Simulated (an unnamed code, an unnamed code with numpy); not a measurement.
# KBr: doping and the phonons, part 3 of 3

Does heavy doping soften KBr? The cell was relaxed beforehand at this level; its volume lies 15.1 % under that of the starting entry.

unnamed code; DFT LDA, scalar-relativistic, plane waves, PAW.

So far. Step 6 (Phonons, charge -0.12 e/cell): The highest branch reaches 157 cm⁻¹ on this path, at X. No branch goes imaginary on this path. Step 9 (Ground state, charge 0 e/cell): At this level the gap is 4.03 eV on the k-mesh of the self-consistent run, which can miss the band edges. The relaxed cell has a = 3.828 Å (conventional setting).

## 11. Ground state, charge 0.04 e/cell

Contents of input.yaml:

```yaml
crystal:
  lattice:
    - [3.8283966384, 0.0, 0.0]
    - [0.0, 3.8283966384, 0.0]
    - [0.0, 0.0, 3.8283966384]
  atoms:
    - { symbol: K, position: [0.0, 0.0, 0.0] }
    - { symbol: Br, position: [0.5, 0.5, 0.5] }
total_charge: 0.04
kpoints:
  mp_grid: { grid: [10, 10, 10] }
hamiltonian:
  xc: lda
scf:
  occupations: { method: fermi_dirac, width: 0.026 }
  n_extra_bands: 8
output:
  forces: true
  stress: true
  eigenvalues: true
  populations: true
```

Started as:

```console
> dft run input.yaml --threads 4 --pin off --max-ram 8192MiB --backend cpu --events-out ev --progress --plain --runs-dir out
```

Numbers of over 12 decimals in the logs are rounded to 6 here.

Output:

```text
[...]
Crystal: 2 atoms, lattice volume = 56.111 Å³
Basis set: ecut = 420 eV, 1045 PW (Γ)
Bands: 16, of which v1, the nominal top of the filled ones, is band 8 counted from 1 (7 counted from 0)
Symmetry: 48 space group operations
[...]
k-points: 56 of 1000
[...]
k-point 1: bands = [... 4 lower, -8.2490, 2.7783, 3.0865, 3.0865, 7.7951, 8.8850, 9.0875, 13.2351, ... 4 higher]
  k-point 2: bands = [... 4 lower, -8.2088, 2.1190, 3.0818, 3.0818, 8.4385, 9.1424, 9.8786, 13.1728, ... 4 higher]
  k-point 55: bands = [... 4 lower, -8.4546, 1.4787, 1.4787, 1.4787, 10.9451, 10.9451, 10.9451, 13.3306, ... 4 higher]
--- Löwdin populations: 2 sites ---
  site symbol       q [e]
     0      K      8.3032
     1     Br      7.5842
  spilling = 0.004548 (of n_electrons = 15.960000)
[key lines of the parts left out:]
SCF converged after 7 iterations
Free energy (F): -4193.715060 eV
Fermi energy:    3.341699 eV
P = ⅓ Tr σ = 0.2715 GPa (2.715 kbar)
```

It took 1.1 s on 4 threads of Arm Neoverse V1, shared host; peak memory 0.33 GiB; 3.7 s of CPU time.

## 12. Phonons, charge 0.04 e/cell

input.yaml, the sections that differ from step 11:

```yaml
output:
  eigenvalues: true
phonons:
  method: dfpt
  qmesh: [2, 2, 2]
  temperatures: { t_max: 1000, t_step: 50 }
  qpath:
    path:
      - [[0.0, 0.0, 0.0], [0.0, 0.5, 0.0], [0.5, 0.5, 0.0], [0.0, 0.0, 0.0], [0.5, 0.5, 0.5], [0.0, 0.5, 0.0]]
      - [[0.5, 0.5, 0.5], [0.5, 0.5, 0.0]]
    npoints: 10
# crystal, total_charge, kpoints, hamiltonian, scf: as in step 11
```

Output:

```text
[...]
Crystal: 2 atoms, lattice volume = 56.111 Å³
Basis set: ecut = 420 eV, 1045 PW (Γ), exchange–correlation on 54×54×54 points (8 copies of the dense FFT grid, shifted against one another)
Bands: 16, of which v1, the nominal top of the filled ones, is band 8 counted from 1 (7 counted from 0)
Symmetry: 48 space group operations
k-points: 56 of 1000
[...]
k-point 55: bands = [... 4 lower, -8.4547, 1.4788, 1.4788, 1.4788, 10.9451, 10.9451, 10.9451, 13.3306, ... 4 higher]
[...]
ASR residual: 6.067e-6 → 0.000e0 eV/Å²; symmetrization residual: 2.408e-6 eV/Å²
  ASR residual per site (eV/Å²): 2.98e-6 6.07e-6
  Γ frequencies (cm⁻¹): 0.00 0.00 0.00 108.04 108.04 108.04
--- Phonons (arbitrary-q DFPT): 4 irreducible q on the 2×2×2 mesh ---
[...]
interpolated dispersion: 62 rows × 6 modes
[...]
[key lines of the parts left out:]
SCF converged after 9 iterations
Free energy (F): -4193.715056 eV
Fermi energy:    3.341755 eV
```

Elapsed: 30 s, on 4 threads; peak memory 0.66 GiB; 1.9 min of CPU time.

## 13. Ground state, charge 0.12 e/cell

input.yaml, the sections that differ from step 12:

```yaml
total_charge: 0.12
output:
  forces: true
  stress: true
  eigenvalues: true
  populations: true
# crystal, kpoints, hamiltonian, scf: as in step 12
# phonons: removed
```

Output:

```text
[...]
Crystal: 2 atoms, lattice volume = 56.111 Å³
Basis set: ecut = 420 eV, 1045 PW (Γ)
Bands: 16, of which v1, the nominal top of the filled ones, is band 8 counted from 1 (7 counted from 0)
Symmetry: 48 space group operations
[...]
k-points: 56 of 1000
[...]
k-point 1: bands = [... 4 lower, -8.1696, 2.7079, 3.0083, 3.0083, 7.8236, 8.9340, 9.1328, 13.2938, ... 4 higher]
  k-point 2: bands = [... 4 lower, -8.1392, 2.0607, 3.0038, 3.0038, 8.4651, 9.1930, 9.9160, 13.2292, ... 4 higher]
  k-point 55: bands = [... 4 lower, -8.3714, 1.4223, 1.4223, 1.4223, 10.9827, 10.9827, 10.9827, 13.3655, ... 4 higher]
--- Löwdin populations: 2 sites ---
  site symbol       q [e]
     0      K      8.2965
     1     Br      7.5169
  spilling = 0.004197 (of n_electrons = 15.880000)
[key lines of the parts left out:]
SCF converged after 7 iterations
Free energy (F): -4193.974647 eV
Fermi energy:    3.159606 eV
P = ⅓ Tr σ = 0.8525 GPa (8.525 kbar)
```

It took 1.1 s on 4 threads; peak memory 0.33 GiB.

## 14. Phonons, charge 0.12 e/cell

input.yaml, the sections that differ from step 13:

```yaml
output:
  eigenvalues: true
phonons:
  method: dfpt
  qmesh: [2, 2, 2]
  temperatures: { t_max: 1000, t_step: 50 }
  qpath:
    path:
      - [[0.0, 0.0, 0.0], [0.0, 0.5, 0.0], [0.5, 0.5, 0.0], [0.0, 0.0, 0.0], [0.5, 0.5, 0.5], [0.0, 0.5, 0.0]]
      - [[0.5, 0.5, 0.5], [0.5, 0.5, 0.0]]
    npoints: 10
# crystal, total_charge, kpoints, hamiltonian, scf: as in step 13
```

Output:

```text
[...]
Crystal: 2 atoms, lattice volume = 56.111 Å³
Basis set: ecut = 420 eV, 1045 PW (Γ), exchange–correlation on 54×54×54 points (8 copies of the dense FFT grid, shifted against one another)
Bands: 16, of which v1, the nominal top of the filled ones, is band 8 counted from 1 (7 counted from 0)
Symmetry: 48 space group operations
k-points: 56 of 1000
[...]
k-point 55: bands = [... 4 lower, -8.3714, 1.4223, 1.4223, 1.4223, 10.9827, 10.9827, 10.9827, 13.3655, ... 4 higher]
[...]
ASR residual: 5.116e-6 → 0.000e0 eV/Å²; symmetrization residual: 2.101e-6 eV/Å²
  ASR residual per site (eV/Å²): 5.12e-6 1.42e-6
  Γ frequencies (cm⁻¹): 0.00 0.00 0.00 110.96 110.96 110.96
--- Phonons (arbitrary-q DFPT): 4 irreducible q on the 2×2×2 mesh ---
[...]
interpolated dispersion: 62 rows × 6 modes
[...]
[key lines of the parts left out:]
SCF converged after 9 iterations
Free energy (F): -4193.974644 eV
Fermi energy:    3.159568 eV
```

It took 30 s on 4 threads; peak memory 0.65 GiB; 1.9 min of CPU time.

No LO-TO term. Phonon branches along the path, in cm⁻¹:

```
    point  branch 1  branch 2  branch 3  branch 4  branch 5  branch 6
        Γ         0         0         0       111       111       111
  halfway        36        36        68       102       102       118
        X        62        62        84        84       101       120
  halfway        62        71        82        82       118       126
        M        62        77        77        80       133       133
  halfway        47        56        81        94       106       122
        Γ         0         0         0       111       111       111
  halfway        65        65        77       106       114       114
        R        92        92        92       115       115       115
  halfway        70        78        79       102       115       126
        X        62        62        84        84       101       120
jump to R        92        92        92       115       115       115
  halfway        78        83        83        99       126       126
        M        62        77        77        80       133       133
```

The phonon branches as a text plot (rows in cm⁻¹):

```
    131 |           *******                                   ***
    125 |         ****   * **                     *****     **
    119 |   ******        *  **            **    ***   *** *
    114 |***       *       **  *** ***************  **    *
    108 |***      *          * ******   *         **  *    *
    103 |   *   **            **     **             *  ***  *
     97 |    * *              *        *             *       *
     92 |     *            ***               *****    *   *
     86 |     *****       ***               **   **    *** ** **
     81 |    *    *********  *             **     *** ***   *****
     75 |           ******             ****        * *          *
     69 |   *      *      *   *                     * *       *
     64 |       ********** **        ** *            *****     **
     58 |      *          *  * *
     53 |                  **          *
     47 |     *              **     *
     42 |  * *                *      **
     36 |   *                  **
     31 | *                    *    *
     25 |                       *  *
     19 |  *                    **
     14 |**                      * *
      8 |*                       *
      3 |                         *
         Γ      X      M          Γ            R        X|R     M
```

For the highest frequency, step 4 gave 155 cm⁻¹; this run, with charge 0.12 e/cell, gives 133 cm⁻¹ (-14 %).

## 15. Self-consistent run, charge 0.3 e/cell

input.yaml, the sections that differ from step 14:

```yaml
total_charge: 0.3
output:
  forces: true
  stress: true
  eigenvalues: true
  populations: true
# crystal, kpoints, hamiltonian, scf: as in step 14
# phonons: removed
```

Output:

```text
[...]
Crystal: 2 atoms, lattice volume = 56.111 Å³
Basis set: ecut = 420 eV, 1045 PW (Γ)
Bands: 16, of which v1, the nominal top of the filled ones, is band 8 counted from 1 (7 counted from 0)
Symmetry: 48 space group operations
[...]
k-points: 56 of 1000
[...]
k-point 1: bands = [... 4 lower, -7.9888, 2.5474, 2.8312, 2.8312, 7.8892, 9.0431, 9.2344, 13.4247, ... 4 higher]
  k-point 2: bands = [... 4 lower, -7.9751, 1.9270, 2.8269, 2.8269, 8.5260, 9.3058, 10.0007, 13.3549, ... 4 higher]
  k-point 55: bands = [... 4 lower, -8.1841, 1.2933, 1.2933, 1.2933, 11.0670, 11.0670, 11.0670, 13.4445, ... 4 higher]
--- Löwdin populations: 2 sites ---
  site symbol       q [e]
     0      K      8.2817
     1     Br      7.3640
  spilling = 0.003463 (of n_electrons = 15.700000)
[key lines of the parts left out:]
SCF converged after 7 iterations
Free energy (F): -4194.517119 eV
Fermi energy:    2.887132 eV
P = ⅓ Tr σ = 2.2345 GPa (22.345 kbar)
```

Elapsed: 1.2 s, on 4 threads; peak memory 0.33 GiB.

## 16. Phonons, charge 0.3 e/cell

input.yaml, the sections that differ from step 15:

```yaml
output:
  eigenvalues: true
phonons:
  method: dfpt
  qmesh: [2, 2, 2]
  temperatures: { t_max: 1000, t_step: 50 }
  qpath:
    path:
      - [[0.0, 0.0, 0.0], [0.0, 0.5, 0.0], [0.5, 0.5, 0.0], [0.0, 0.0, 0.0], [0.5, 0.5, 0.5], [0.0, 0.5, 0.0]]
      - [[0.5, 0.5, 0.5], [0.5, 0.5, 0.0]]
    npoints: 10
# crystal, total_charge, kpoints, hamiltonian, scf: as in step 15
```

Output:

```text
[...]
Crystal: 2 atoms, lattice volume = 56.111 Å³
Basis set: ecut = 420 eV, 1045 PW (Γ), exchange–correlation on 54×54×54 points (8 copies of the dense FFT grid, shifted against one another)
Bands: 16, of which v1, the nominal top of the filled ones, is band 8 counted from 1 (7 counted from 0)
Symmetry: 48 space group operations
k-points: 56 of 1000
[...]
k-point 55: bands = [... 4 lower, -8.1841, 1.2933, 1.2933, 1.2933, 11.0670, 11.0670, 11.0670, 13.4445, ... 4 higher]
[...]
ASR residual: 6.321e-5 → 0.000e0 eV/Å²; symmetrization residual: 1.957e-6 eV/Å²
  ASR residual per site (eV/Å²): 6.32e-5 1.69e-5
  Γ frequencies (cm⁻¹): 0.00 0.00 0.00 115.48 115.48 115.48
--- Phonons (arbitrary-q DFPT): 4 irreducible q on the 2×2×2 mesh ---
[...]
interpolated dispersion: 62 rows × 6 modes
[...]
[key lines of the parts left out:]
SCF converged after 8 iterations
Free energy (F): -4194.517115 eV
Fermi energy:    2.887127 eV
```

Run time: 30 s. Hardware: 4 threads; peak memory 0.65 GiB; 1.9 min of CPU time.

## 17. The series

This step: DFT LDA, scalar-relativistic, plane waves, PAW (unnamed code with numpy post-processing).

At the cell of the ground state; adiabatic phonons, no LO-TO term. Series, by row:

```
cell charge x on a uniform background (positive: holes) (e/cell)  carriers (cm^-3)  pressure change (GPa)  gap between the band sets (eV)  Fermi level - valence top (eV)  largest force component (eV/Å)  highest Γ mode (cm⁻¹)  lowest optical Γ mode (cm⁻¹)  lowest mode off Γ (cm⁻¹)
                                                            -0.3           5.35e21                 -0.212                           3.972                           5.404                               0                  104.9                         104.9                      61.1
                                                           -0.12           2.14e21                  0.165                           3.998                           5.138                               0                  105.1                         105.1                      55.6
                                                           -0.04           7.13e20                  0.224                           4.014                           4.807                               0                  105.3                         105.3                      49.3
                                                               0                 0                 -0.004                           4.029                               -                               0                    106                           106                        49
                                                            0.04           7.13e20                  0.272                           4.089                         -0.0651                               0                    108                           108                      54.9
                                                            0.12           2.14e21                  0.853                           4.207                         -0.1612                               0                    111                           111                      61.8
                                                             0.3           5.35e21                  2.234                           4.475                         -0.2394                               0                  115.5                         115.5                      62.5
```

Frequency against cell charge x on a uniform background (positive: holes):

```
cell charge x on a uniform background (positive: holes) (e/cell)  highest Γ mode (cm⁻¹)  lowest optical Γ mode (cm⁻¹)  lowest mode off Γ (cm⁻¹)
                                                          -0.300                    105                           105                      61.1
                                                          -0.120                    105                           105                      55.6
                                                          -0.040                    105                           105                      49.3
                                                           0.000                    106                           106                        49
                                                           0.040                    108                           108                      54.9
                                                           0.120                    111                           111                      61.8
                                                           0.300                    116                           116                      62.5
```

## 18. What came out

| Item | Value |
| --- | --- |
| cell charge x on a uniform background (positive: holes) (e/cell), first and last | -0.3 and 0.3 |
| pressure change (GPa), first and last | -0.212 and 2.234 |
| gap between the band sets (eV), first and last | 3.972 and 4.475 |
| Fermi level - valence top (eV), first and last | 5.404 and -0.2394 |
| highest Γ mode (cm⁻¹), first and last | 104.9 and 115.5 |
| lowest optical Γ mode (cm⁻¹), first and last | 104.9 and 115.5 |
| lowest mode off Γ (cm⁻¹), first and last | 61.1 and 62.5 |

What this shows: With electrons at 5.4e21 cm⁻³ the highest zone-centre frequency falls by 1.0 %. With holes at 5.4e21 cm⁻³ the highest zone-centre frequency rises by 9.0 %. The highest zone-centre frequency goes from 106 to 116 cm⁻¹ at the last point. The lowest frequency off the zone centre on the q-mesh goes from 49 to 62 cm⁻¹ at the last point. Frequencies are ranked by size, not followed by pattern, so where modes cross a single mode can soften far more than these figures show. The ions stay at the places of the neutral crystal. The added charge is neutralised by a uniform background, so no dopant atoms are present, and the pressure of such a cell depends on that convention. Spin–orbit coupling is left out, which can shift and split bands of the heavier elements.

[Launcher and loader lines and one remark on files are left out of these logs.]

[Logs are printed without paths, hosts, clocks, repeated set-up lines and the standing remarks that a program may print on its own settings, such as how far it seeks lower states.]

[Hosts, paths, dates, database ids (printed as entryN), source tags and the programs' standing remarks are cut or masked in the printed files.]
